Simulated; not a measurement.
## Collinear magnetic orders of NaCrO2

Aim: find out whether NaCrO2 carries moments, and which collinear order costs least.

Program: an electronic-structure code. Level of theory: PBE with U = 3.5 eV on Cr d; plane-wave spin-polarised DFT, collinear, default PAW files, self-consistent single point. Results are calculated unless marked as measured.

### Step 1. Set-up

The structure is trigonal, space group R-3m (No. 166). Conventional cell: a = 2.991 Å, b = 2.991 Å, c = 15.762 Å, α = 90.00°, β = 90.00°, γ = 120.00°. Nearest to Na lie 6 O at 2.34 Å. Nearest to Cr lie 6 O at 2.02 Å. Nearest to O lie 3 Cr at 2.02 Å and 3 Na at 2.34 Å. Farther neighbours and most contacts between anions are not listed.

### Step 2. Start 1: ferro +

The density is converged from the given moments; the state reached depends on that start.

All moments start parallel, the simplest order.

input.yaml reads:

```yaml
crystal:
  lattice:
    - [1.4954021916, 0.8633708578, 5.2541103959]
    - [-1.4954021916, 0.8633708578, 5.2541103959]
    - [0.0, -1.7267417157, 5.2541103959]
  atoms:
    - { symbol: Na, position: [0.5, 0.5, 0.5] }
    - { symbol: Cr, position: [0.0, 0.0, 0.0], spin: 3.0 }
    - { symbol: O, position: [0.26719628, 0.26719628, 0.26719628] }
    - { symbol: O, position: [0.73280372, 0.73280372, 0.73280372] }
magnetization:
  spin_polarized: true
kpoints:
  mp_grid: { grid: [10, 10, 10] }
hamiltonian:
  xc: pbe
  hubbard: { sites: [{ species: Cr, l: d, u_eff: 3.5 }] }
scf:
  occupations: { method: fermi_dirac, width: 0.05 }
checkpoint:
  write: ground.run
  compress: false
  write_wavefunctions: false
  write_every: 100000
```

Run with:

```bash
> dft run input.yaml --threads 2 --pin off --max-ram 5120MiB --backend cpu --events-out ev --progress --plain --runs-dir out
```

Numbers of over 12 decimals in the logs are rounded to 6 here.

The program printed:

```text
basis.fft_grid_basis auto: the FFT boxes are laid along the combinations [[1, 0, -1], [0, 1, -1], [0, 0, 1]] of the cell's own vectors, 2.991, 2.991 and 5.531 Å long. The dense box has 20×20×40 points. Along the cell's own vectors, as sized, it would have 40×40×40, 4.00 times as many. Of the 12 symmetry operations that the crystal satisfies within crystal.symmetry.tolerance (time reversal apart; of a slab, those that [...]
Na: projections on atomic orbitals take those of the free atom [He] 2s2 2p6 3s1, of charge +0.00 (hamiltonian.pseudopotentials.projection_atoms); the dataset's partial waves leave at most 1.8e-8 of an orbital's norm unspanned inside its sphere
Cr: projections on atomic orbitals take those of the free atom [Ne] 3s2 3p6 3d5 4s1, of charge +0.00 (hamiltonian.pseudopotentials.projection_atoms); the dataset's partial waves leave at most 7.0e-7 of an orbital's norm unspanned inside its sphere
O: projections on atomic orbitals take those of the free atom [He] 2s2 2p4, of charge +0.00 (hamiltonian.pseudopotentials.projection_atoms); the dataset's partial waves leave at most 1.9e-8 of an orbital's norm unspanned inside its sphere
Engine: dft, aarch64-unknown-linux-gnu
Pseudopotentials: kind: paw
Pseudopotential: Na, paw, valence charge 9, recommended cutoff 420 eV (normal), Na.paw
Pseudopotential: Cr, paw, valence charge 14, recommended cutoff 420 eV (normal), Cr.paw
Pseudopotential: O, paw, valence charge 6, recommended cutoff 420 eV (normal), O.paw
Functional definition: PBE
  parameter kappa = 0.804
  parameter beta = 0.066725
  exchange = pbe_x(kappa = kappa, mu = beta*pi^2/3)
  correlation = pbe_c(beta = beta)
Crystal: 4 atoms, lattice volume = 40.701 Å³
Basis set: ecut = 420 eV, 791 PW (Γ), FFT grids on a1−a3, a2−a3, a3
Bands: 23, of which v1, the nominal top of the filled ones, is band 18 counted from 1 (17 counted from 0)
Symmetry: 12 space group operations
Space group: R-3m (ITA 166), of the structure as read, at distance tolerance 3.4e-5 Å
Magnetic group: BNS 166.97 (UNI 1327), of the structure as read, at distance tolerance 3.4e-5 Å
k-points: 116 of 1000
Non-local potential: Na, projectors of the file, l = 0: 3, l = 1: 2, l = 2: 1
Non-local potential: Cr, projectors of the file, l = 0: 3, l = 1: 2, l = 2: 3, l = 3: 1
Non-local potential: O, projectors of the file, l = 0: 2, l = 1: 2, l = 2: 1
PAW form: soft (Blöchl's): semilocal exchange-correlation on the pseudo side does not see the compensation charge
PAW one-centre angular grid: Na, 110 points (default); XC on 64 Gauss nodes
PAW one-centre angular grid: Cr, 590 points (default); XC on 64 Gauss nodes
PAW one-centre angular grid: O, 110 points (default); XC on 64 Gauss nodes
Initial density: superposition of atomic densities (chi_scale 0.1, normalization cell, long waves kept (reshape's long-wave potential 0.10 eV rms))
Starting moments: Σ|m| = 3 μB on 1 of 4 sites
Initial wavefunctions: pseudopotential atomic-orbital guess
Functional: x = pbe(κ = 0.804, μ = 0.219515), c = pbe(β = 0.066725)
SCF iter   1: F=—  HF=-5998.813265 eV  |F-HF|=—  |Δ(HF+E_count)|=         —  Δρ=5.06e-2 (↑5.06e-2 ↓4.12e-2)  dr2=2.12e0  dr2_m=2.59e-1  M=3.000 μB ∫|m|=3.358 μB  β_m=1.00  ethr=3.10e-3  ⟨swp⟩=5.0  Hψ=19763  notcnv=0
preconditioner: auto → none  [insulator: Δε(μ)=0.971 eV  Ē_g=16.716 eV  σ=0.050 eV  W_gap=1.00  n_scr=16 (ndim 8)  ℏωp=29.1 eV  f_vac=0.000  D(μ)=0.00/eV (n_scr^D=0)  ε∞_Penn≈4.0]
SCF iter   2: F=—  HF=-5999.108021 eV  |F-HF|=—  |Δ(HF+E_count)|=   2.95e-1  Δρ=2.48e-2 (↑2.48e-2 ↓2.09e-2)  dr2=3.90e-1  dr2_m=9.84e-3  M=3.000 μB ∫|m|=3.462 μB  β_m=1.00  ethr=3.10e-3  ⟨swp⟩=2.2  Hψ=11423  notcnv=0  defer=153
SCF iter   3: F=—  HF=-5999.339294 eV  |F-HF|=—  |Δ(HF+E_count)|=   2.31e-1  Δρ=1.46e-2 (↑1.46e-2 ↓1.07e-2)  dr2=1.66e-1  dr2_m=4.61e-3  M=3.000 μB ∫|m|=3.391 μB  β_m=0.30  ethr=1.11e-3  ⟨swp⟩=2.0  Hψ=10126  notcnv=0  defer=153
SCF iter   4: F=—  HF=-5999.513296 eV  |F-HF|=—  |Δ(HF+E_count)|=   1.74e-1  Δρ=6.93e-3 (↑6.93e-3 ↓5.98e-3)  dr2=2.03e-2  dr2_m=2.46e-3  M=3.000 μB ∫|m|=3.371 μB  β_m=0.30  ethr=4.74e-4  ⟨swp⟩=2.2  Hψ=9125  notcnv=0  defer=153
SCF iter   5: F=—  HF=-5999.609504 eV  |F-HF|=—  |Δ(HF+E_count)|=   9.62e-2  Δρ=4.58e-3 (↑4.58e-3 ↓3.11e-3)  dr2=3.49e-3  dr2_m=3.62e-3  M=3.000 μB ∫|m|=3.334 μB  β_m=0.30  ethr=5.81e-5  ⟨swp⟩=2.9  Hψ=11147  notcnv=0  defer=153
SCF iter   6: F=—  HF=-5999.658757 eV  |F-HF|=—  |Δ(HF+E_count)|=   4.93e-2  Δρ=3.39e-3 (↑3.39e-3 ↓2.68e-3)  dr2=3.28e-4  dr2_m=3.39e-3  M=3.000 μB ∫|m|=3.307 μB  β_m=0.30  ethr=9.97e-6  ⟨swp⟩=2.0  Hψ=10131  notcnv=0  defer=153
SCF iter   7: F=—  HF=-5999.686071 eV  |F-HF|=—  |Δ(HF+E_count)|=   2.73e-2  Δρ=3.75e-3 (↑3.75e-3 ↓2.35e-3)  dr2=8.94e-4  dr2_m=3.45e-3  M=3.000 μB ∫|m|=3.282 μB  β_m=0.30  ethr=9.37e-7  ⟨swp⟩=2.2  Hψ=8203  notcnv=0  defer=153
SCF iter   8: F=—  HF=-5999.701504 eV  |F-HF|=—  |Δ(HF+E_count)|=   1.54e-2  Δρ=3.09e-3 (↑3.09e-3 ↓2.49e-3)  dr2=1.77e-4  dr2_m=2.90e-3  M=3.000 μB ∫|m|=3.263 μB  β_m=0.30  ethr=9.37e-7  ⟨swp⟩=2.0  Hψ=9027  notcnv=0  defer=153
SCF iter   9: F=—  HF=-5999.710359 eV  |F-HF|=—  |Δ(HF+E_count)|=   8.86e-3  Δρ=2.68e-3 (↑2.68e-3 ↓2.39e-3)  dr2=3.92e-5  dr2_m=2.40e-3  M=3.000 μB ∫|m|=3.247 μB  β_m=0.30  ethr=5.06e-7  ⟨swp⟩=2.0  Hψ=7988  notcnv=0  defer=153
SCF iter  10: F=—  HF=-5999.715572 eV  |F-HF|=—  |Δ(HF+E_count)|=   5.21e-3  Δρ=2.47e-3 (↑2.47e-3 ↓2.12e-3)  dr2=5.73e-5  dr2_m=1.96e-3  M=3.000 μB ∫|m|=3.233 μB  β_m=0.30  ethr=1.12e-7  ⟨swp⟩=2.0  Hψ=9331  notcnv=0  defer=153
[...]
spin-set hold released at iteration 14 (site moments contracting): the magnetisation degrees of freedom join the quasi-Newton model from the next iteration; the mixer history was flushed
SCF iter  15: F=—  HF=-5999.723002 eV  |F-HF|=—  |Δ(HF+E_count)|=   4.76e-4  Δρ=1.16e-3 (↑1.16e-3 ↓1.10e-3)  dr2=3.01e-6  dr2_m=4.78e-4  M=3.000 μB ∫|m|=3.193 μB  β_m=0.53  ethr=1.04e-9  ⟨swp⟩=3.0  Hψ=10686  notcnv=0  defer=153
SCF iter  16: F=—  HF=-5999.723927 eV  |F-HF|=—  |Δ(HF+E_count)|=   9.24e-4  Δρ=9.81e-4 (↑9.81e-4 ↓7.10e-5)  dr2=4.23e-4  dr2_m=8.71e-5  M=3.000 μB ∫|m|=3.173 μB  β_m=0.47  ethr=1.04e-9  ⟨swp⟩=3.6  Hψ=14217  notcnv=0  defer=153
SCF iter  17: F=—  HF=-5999.723897 eV  |F-HF|=—  |Δ(HF+E_count)|=   2.99e-5  Δρ=1.87e-4 (↑6.17e-5 ↓1.87e-4)  dr2=1.16e-5  dr2_m=4.46e-6  M=3.000 μB ∫|m|=3.167 μB  β_m=0.65  ethr=1.04e-9  ⟨swp⟩=3.5  Hψ=13452  notcnv=0  defer=153
SCF iter  18: F=—  HF=-5999.723909 eV  |F-HF|=—  |Δ(HF+E_count)|=   1.24e-5  Δρ=6.36e-5 (↑2.23e-5 ↓6.36e-5)  dr2=1.27e-6  dr2_m=5.70e-7  M=3.000 μB ∫|m|=3.167 μB  β_m=0.82  ethr=1.04e-9  ⟨swp⟩=2.5  Hψ=9792  notcnv=0  defer=153
iter 19 met the thresholds in force, and the SCF goes on: an eigenvalue changes by 1.75 meV, over its tolerance of 0.50 meV (output.eigenvalues, Limitations)
SCF iter  19: F=-5999.723910 eV  HF=-5999.723911 eV  |F-HF|=8.25e-8  |Δ(HF+E_count)|=   1.40e-6  Δρ=1.39e-5 (↑1.39e-5 ↓3.76e-6)  dr2=9.94e-8  dr2_m=1.73e-8  M=3.000 μB ∫|m|=3.167 μB  β_m=0.79  ethr=2.86e-10  ⟨swp⟩=1.0  Hψ=14612  notcnv=0
iter 20 met the thresholds in force, and the SCF goes on: an eigenvalue changes by 0.34 meV, over its tolerance of 0.07 meV (output.eigenvalues, Limitations)
SCF iter  20: F=-5999.723910 eV  HF=-5999.723910 eV  |F-HF|=2.03e-8  |Δ(HF+E_count)|=   1.13e-8  Δρ=6.85e-6 (↑1.95e-6 ↓6.85e-6)  dr2=2.49e-8  dr2_m=2.80e-9  M=3.000 μB ∫|m|=3.167 μB  β_m=1.00  ethr=2.84e-10  ⟨swp⟩=1.0  Hψ=15194  notcnv=0
Mixer restart at iter 20: flushing history
SCF iter  21: F=-5999.723910 eV  HF=-5999.723911 eV  |F-HF|=6.38e-8  |Δ(HF+E_count)|=   1.61e-8  Δρ=8.17e-6 (↑8.17e-6 ↓6.84e-6)  dr2=7.32e-8  dr2_m=2.78e-10  M=3.000 μB ∫|m|=3.166 μB  ethr=7.11e-11  ⟨swp⟩=1.0  Hψ=15417  notcnv=0
SCF 1 converged in 21 iterations: F = -5999.723910 eV  dr2 = 7.32e-8
  greatest PAW one-centre occupation: 1.000 electrons in one spin orbital (limit 2), on the Cr atom at site 1 (counted from 0), in its partial waves of l = 0
SCF converged after 21 iterations
an eigenvalue changed by more than its tolerance at an iteration that met the thresholds in force, so the SCF went on 2 times, its first undamped step at iteration 20: the last check found none over its tolerance
Magnetization: 3.0000 μB (19.0000 up, 16.0000 down)
Absolute magnetization: 3.1676 μB (∫|ρ↑−ρ↓|, with the PAW one-centre terms)
Spin contamination: 0.0301 ħ² per cell (⟨S²⟩ above its minimum at these occupations)
Per-site moments (μB) at R_I (Å): [(-0.000222986, 0.966741), (2.502199, 0.832023), (-0.023276, 0.832023), (-0.023276, 0.832023)]
Free energy (F): -5999.723910 eV
Harris-Foulkes:  -5999.723911 eV  (|F-HF|=6.38e-8)
Internal energy: -5999.723910 eV  (E = F + TS)
E sigma→0 (E₀):  -5999.723910 eV
Fermi energy:    10.998013 eV
--- Per-component energies (eV) ---
  E_band       = -405.464084
  E_kinetic    = 814.380165
  E_local      = -3309.498465  (includes V_loc(G=0)·N_el)
  E_nonlocal   = 292.096259
  E_hartree    = 1284.338602
  E_xc         = -327.081851
  E_vxc        = -417.656550  (∫ρ·V_xc dr)
  E_hubbard    = 1.841858  (on-site DFT+U / exact-exchange correction)
  E_vhub       = -3.935925  (the Hubbard potential's part of the band-sum identity)
  E_paw        = -1774.816962  (= ΣΔE_a)
  E_vpaw       = -349.524821  (= ΣTr[D̂ρ^β])
  E_aug_tail   = 0.005182  (compensation charges beyond the density's cutoff)
  E_ewald      = -2980.988699
  E_smearing   = -0.000000  (= −TS)
  E_closure    = 0.000000  (closes the sum)
  Σ components = -5999.723910   (vs F -5999.723910, Δ=0.00e0)
Occupation matrices written to <dir>
```

It took 12 s on 2 threads of Arm Neoverse V2, shared host; peak memory 0.47 GiB; 22 s of CPU time.

The column dr2 measures how far the density is from self-consistency, as an energy; F and HF (Harris–Foulkes) agree once it is small.

Site moment by atom:

```
atom  site moment (μB)
 Na1              0.00
 Cr2              2.50
  O3             -0.02
  O4             -0.02
```

The run ends ferromagnetic, with moments up to 2.50 μB.

### Step 3. Run 2 (antiferro q=(0,0,1/2) +−)

Wavevectors q are in fractions of the reciprocal vectors of the first cell as typed.

Opposed moments come next; the k mesh has the same density, so that energies compare.

To compare like with like, the orbital state of the lowest run so far is carried over.

The cell is doubled to 8 atoms to hold this order.

input.yaml reads:

```yaml
crystal:
  lattice:
    - [1.4954021916, 0.8633708578, 5.2541103959]
    - [-1.4954021916, 0.8633708578, 5.2541103959]
    - [0.0, -3.4534834314, 10.5082207918]
  atoms:
    - { symbol: Na, position: [0.5, 0.5, 0.25] }
    - { symbol: Na, position: [0.5, 0.5, 0.75] }
    - { symbol: Cr, position: [0.0, 0.0, 0.0], spin: 3.0 }
    - { symbol: Cr, position: [0.0, 0.0, 0.5], spin: -3.0 }
    - { symbol: O, position: [0.26719628, 0.26719628, 0.13359814] }
    - { symbol: O, position: [0.26719628, 0.26719628, 0.63359814] }
    - { symbol: O, position: [0.73280372, 0.73280372, 0.36640186] }
    - { symbol: O, position: [0.73280372, 0.73280372, 0.86640186] }
magnetization:
  spin_polarized: true
kpoints:
  mp_grid: { grid: [10, 10, 5] }
hamiltonian:
  xc: pbe
  hubbard:
    occupation_matrices:
      a1_more:
        matrix:
          - [0.9915, 0.0, 0.0, 0.0, 0.0]
          - [0.0, 0.5855, 0.0, 0.0, 0.3168]
          - [0.0, 0.0, 0.5855, 0.3168, 0.0]
          - [0.0, 0.0, 0.3168, 0.7434, 0.0]
          - [0.0, 0.3168, 0.0, 0.0, 0.7434]
      a1_less:
        matrix:
          - [0.0784, 0.0, 0.0, 0.0, 0.0]
          - [0.0, 0.1701, 0.0, 0.0, -0.0726]
          - [0.0, 0.0, 0.1701, -0.0726, 0.0]
          - [0.0, 0.0, -0.0726, 0.143, 0.0]
          - [0.0, -0.0726, 0.0, 0.0, 0.143]
    sites:
      - { site: 2, l: d, u_eff: 3.5, starting_ns: [{ spin: up, occupation_matrix: a1_more }, { spin: down, occupation_matrix: a1_less }] }
      - { site: 3, l: d, u_eff: 3.5, starting_ns: [{ spin: up, occupation_matrix: a1_less }, { spin: down, occupation_matrix: a1_more }] }
scf:
  occupations: { method: fermi_dirac, width: 0.05 }
  lower_state_search: "off"
checkpoint:
  write: ground.run
  compress: false
  write_wavefunctions: false
  write_every: 100000
```

The program printed:

```text
[...]
Crystal: 8 atoms, lattice volume = 81.402 Å³
Basis set: ecut = 420 eV, 1583 PW (Γ), FFT grids on a1−a2, a2, −a1−a2+a3
Bands: 46, of which v1, the nominal top of the filled ones, is band 35 counted from 1 (34 counted from 0)
Symmetry: 4 space group operations
[...]
k-points: 141 of 500
[...]
Starting moments: Σ|m| = 6 μB on 2 of 8 sites
Starting magnetic order: antiferromagnet; a translation exchanges its spin sublattices: spin-degenerate at every k-point
[...]
SCF iter   1: F=—  HF=-11999.727067 eV  |F-HF|=—  |Δ(HF+E_count)|=         —  Δρ=5.25e-2 (↑5.25e-2 ↓5.25e-2)  dr2=6.52e0  dr2_m=6.85e-1  M=0.000 μB ∫|m|=6.134 μB  β_m=0.30  ethr=3.10e-3  ⟨swp⟩=5.4  Hψ=20617  notcnv=0  defer=21
[...]
spin=Collinear: Resta preconditioning applied to the charge; magnetization (m = ρ↑ − ρ↓) channel mixes plain (no charge-response kernel on spin).
SCF iter   2: F=—  HF=-11999.296105 eV  |F-HF|=—  |Δ(HF+E_count)|=   4.31e-1  Δρ=3.31e-2 (↑3.31e-2 ↓3.31e-2)  dr2=2.09e0  dr2_m=2.97e-1  M=0.000 μB ∫|m|=6.256 μB  β_m=1.00  ethr=3.10e-3  ⟨swp⟩=2.3  Hψ=12286  notcnv=0  defer=391
[...]
SCF iter  12: F=-11999.461427 eV  HF=-11999.461427 eV  |F-HF|=2.19e-9  |Δ(HF+E_count)|=   1.19e-8  Δρ=2.01e-6 (↑2.01e-6 ↓2.01e-6)  dr2=8.46e-9  dr2_m=3.04e-10  M=0.000 μB ∫|m|=6.274 μB  ethr=1.43e-10  ⟨swp⟩=2.7  Hψ=12115  notcnv=0
SCF 1 converged in 12 iterations: F = -11999.461427 eV  dr2 = 8.46e-9
[...]
SCF converged after 12 iterations
Magnetization: 0.0000 μB (35.0000 up, 35.0000 down)
Absolute magnetization: 6.2907 μB (∫|ρ↑−ρ↓|, with the PAW one-centre terms)
[...]
Per-site moments (μB) at R_I (Å): [(-6.316533797232233e-17, 0.966741), (7.163449964677816e-17, 0.966741), (2.464395, 0.832023), (-2.464395, 0.832023), (-0.00489365, 0.832023), (0.00489365, 0.832023), (0.00489365, 0.832023), (-0.00489365, 0.832023)]
Free energy (F): -11999.461427 eV
[...]
Internal energy: -11999.461427 eV  (E = F + TS)
E sigma→0 (E₀):  -11999.461427 eV
Fermi energy:    10.942216 eV
[...]
--- Specified on-site occupations, and those of the state reported ---
  electrons in the specified blocks: 8.7078 specified, 8.7120 found
  site 3 (l=d) ↓: largest change of an orbital's occupation 0.0216; electrons 3.6493 specified, 3.6296 found; spectral distance 0.0153
  site 2 (l=d) ↑: largest change of an orbital's occupation 0.0216; electrons 3.6493 specified, 3.6296 found; spectral distance 0.0153
[...]
Occupation matrices written to <dir>
```

It took 14 s on 2 threads; peak memory 0.96 GiB; 28 s of CPU time.

Site moment by atom:

| atom | site moment (μB) |
| --- | --- |
| Na1 | 0.00 |
| Na2 | 0.00 |
| Cr3 | 2.46 |
| Cr4 | -2.46 |
| O5 | 0.00 |
| O6 | 0.00 |
| O7 | 0.00 |
| O8 | 0.00 |

The run ends antiferromagnetic, with moments up to 2.46 μB, 1.70 meV an atom below the first run in free energy.

### Step 4. Run 3 (antiferro q=(0,1/2,1/2) +−)

The density is converged from the given moments; the state reached depends on that start.

The shells start from the occupation matrices of the lowest run so far, in the hope that the orders share one orbital state.

The cell is doubled to 8 atoms to hold this order.

This run holds the same structure in another cell (b 5.531 → 11.061 Å, c 11.061 → 10.649 Å, α 31.4 → 15.7°, β 31.4 → 27.5°).

input.yaml reads:

```yaml
crystal:
  lattice:
    - [1.4954021916, 0.8633708578, 5.2541103959]
    - [-2.9908043832, 1.7267417156, 10.5082207918]
    - [-1.4954021916, -0.8633708579, 10.5082207918]
  atoms:
    - { symbol: Na, position: [0.5, 0.0, 0.5] }
    - { symbol: Na, position: [0.5, 0.5, 0.5] }
    - { symbol: Cr, position: [0.0, 0.0, 0.0], spin: 3.0 }
    - { symbol: Cr, position: [0.0, 0.5, 0.0], spin: -3.0 }
    - { symbol: O, position: [0.26719628, 0.0, 0.26719628] }
    - { symbol: O, position: [0.26719628, 0.5, 0.26719628] }
    - { symbol: O, position: [0.73280372, 0.0, 0.73280372] }
    - { symbol: O, position: [0.73280372, 0.5, 0.73280372] }
magnetization:
  spin_polarized: true
kpoints:
  mp_grid: { grid: [10, 5, 10] }
hamiltonian:
  xc: pbe
  hubbard:
    occupation_matrices:
      a1_more:
        matrix:
          - [0.9902, 0.0, 0.0022, -0.002, 0.0]
          - [0.0, 0.5863, 0.0, 0.0, 0.3255]
          - [0.0022, 0.0, 0.5876, 0.3169, 0.0]
          - [-0.002, 0.0, 0.3169, 0.7403, 0.0]
          - [0.0, 0.3255, 0.0, 0.0, 0.7252]
      a1_less:
        matrix:
          - [0.0831, 0.0, -0.0005, -0.0019, 0.0]
          - [0.0, 0.1818, 0.0, 0.0, -0.0767]
          - [-0.0005, 0.0, 0.1748, -0.0735, 0.0]
          - [-0.0019, 0.0, -0.0735, 0.1432, 0.0]
          - [0.0, -0.0767, 0.0, 0.0, 0.1435]
    sites:
      - { site: 2, l: d, u_eff: 3.5, starting_ns: [{ spin: up, occupation_matrix: a1_more }, { spin: down, occupation_matrix: a1_less }] }
      - { site: 3, l: d, u_eff: 3.5, starting_ns: [{ spin: up, occupation_matrix: a1_less }, { spin: down, occupation_matrix: a1_more }] }
scf:
  occupations: { method: fermi_dirac, width: 0.05 }
  lower_state_search: "off"
checkpoint:
  write: ground.run
  compress: false
  write_wavefunctions: false
  write_every: 100000
```

The program printed:

```text
Warning: crystal.symmetry: narrowed to the stabiliser of the occupation matrices — unitary ops 4 → 2, anti-unitary 4 → 2; lowered by the specified shells (site 2, l: d), (site 3, l: d); largest admitted image defect 2.2e-16, smallest excluded 1.1e-2 — at a splitting's scale: the group the occupation matrices' own texture admits
[...]
Crystal: 8 atoms, lattice volume = 81.402 Å³
[...]
Free energy (F): -11999.461104 eV
[...]
Internal energy: -11999.461104 eV  (E = F + TS)
E sigma→0 (E₀):  -11999.461104 eV
Fermi energy:    10.927130 eV
[...]
--- Specified on-site occupations, and those of the state reported ---
  electrons in the specified blocks: 8.7120 specified, 8.7120 found
[...]
Occupation matrices written to <dir>
[key lines of the parts left out:]
SCF converged after 12 iterations
Magnetization: 0.0000 μB (35.0000 up, 35.0000 down)
```

The job ended after 25 s (2 threads; peak memory 1.5 GiB).

Site moment by atom:

```csv
atom,site moment (μB)
Na1,0.00
Na2,0.00
Cr3,2.46
Cr4,-2.46
O5,0.00
O6,0.00
O7,0.00
O8,0.00
```

The run ends antiferromagnetic, with moments up to 2.46 μB, 1.66 meV an atom below the first run in free energy.

(Part 1 of 2 ends here.)

[Logs and program files are shortened in this print: banners, set-up blocks, solver, clock and traceback lines can be left out without a mark of their own.]

[Logs are printed without paths, hosts, clocks, repeated set-up lines and the standing remarks that a program may print on its own settings, such as how far it seeks lower states.]

[Hosts, paths, dates, database ids (printed as entryN), source tags and the programs' standing remarks are cut or masked in the printed files.]

[Where a cell is said to come from a database of computed structures, the database is the Materials Project.]
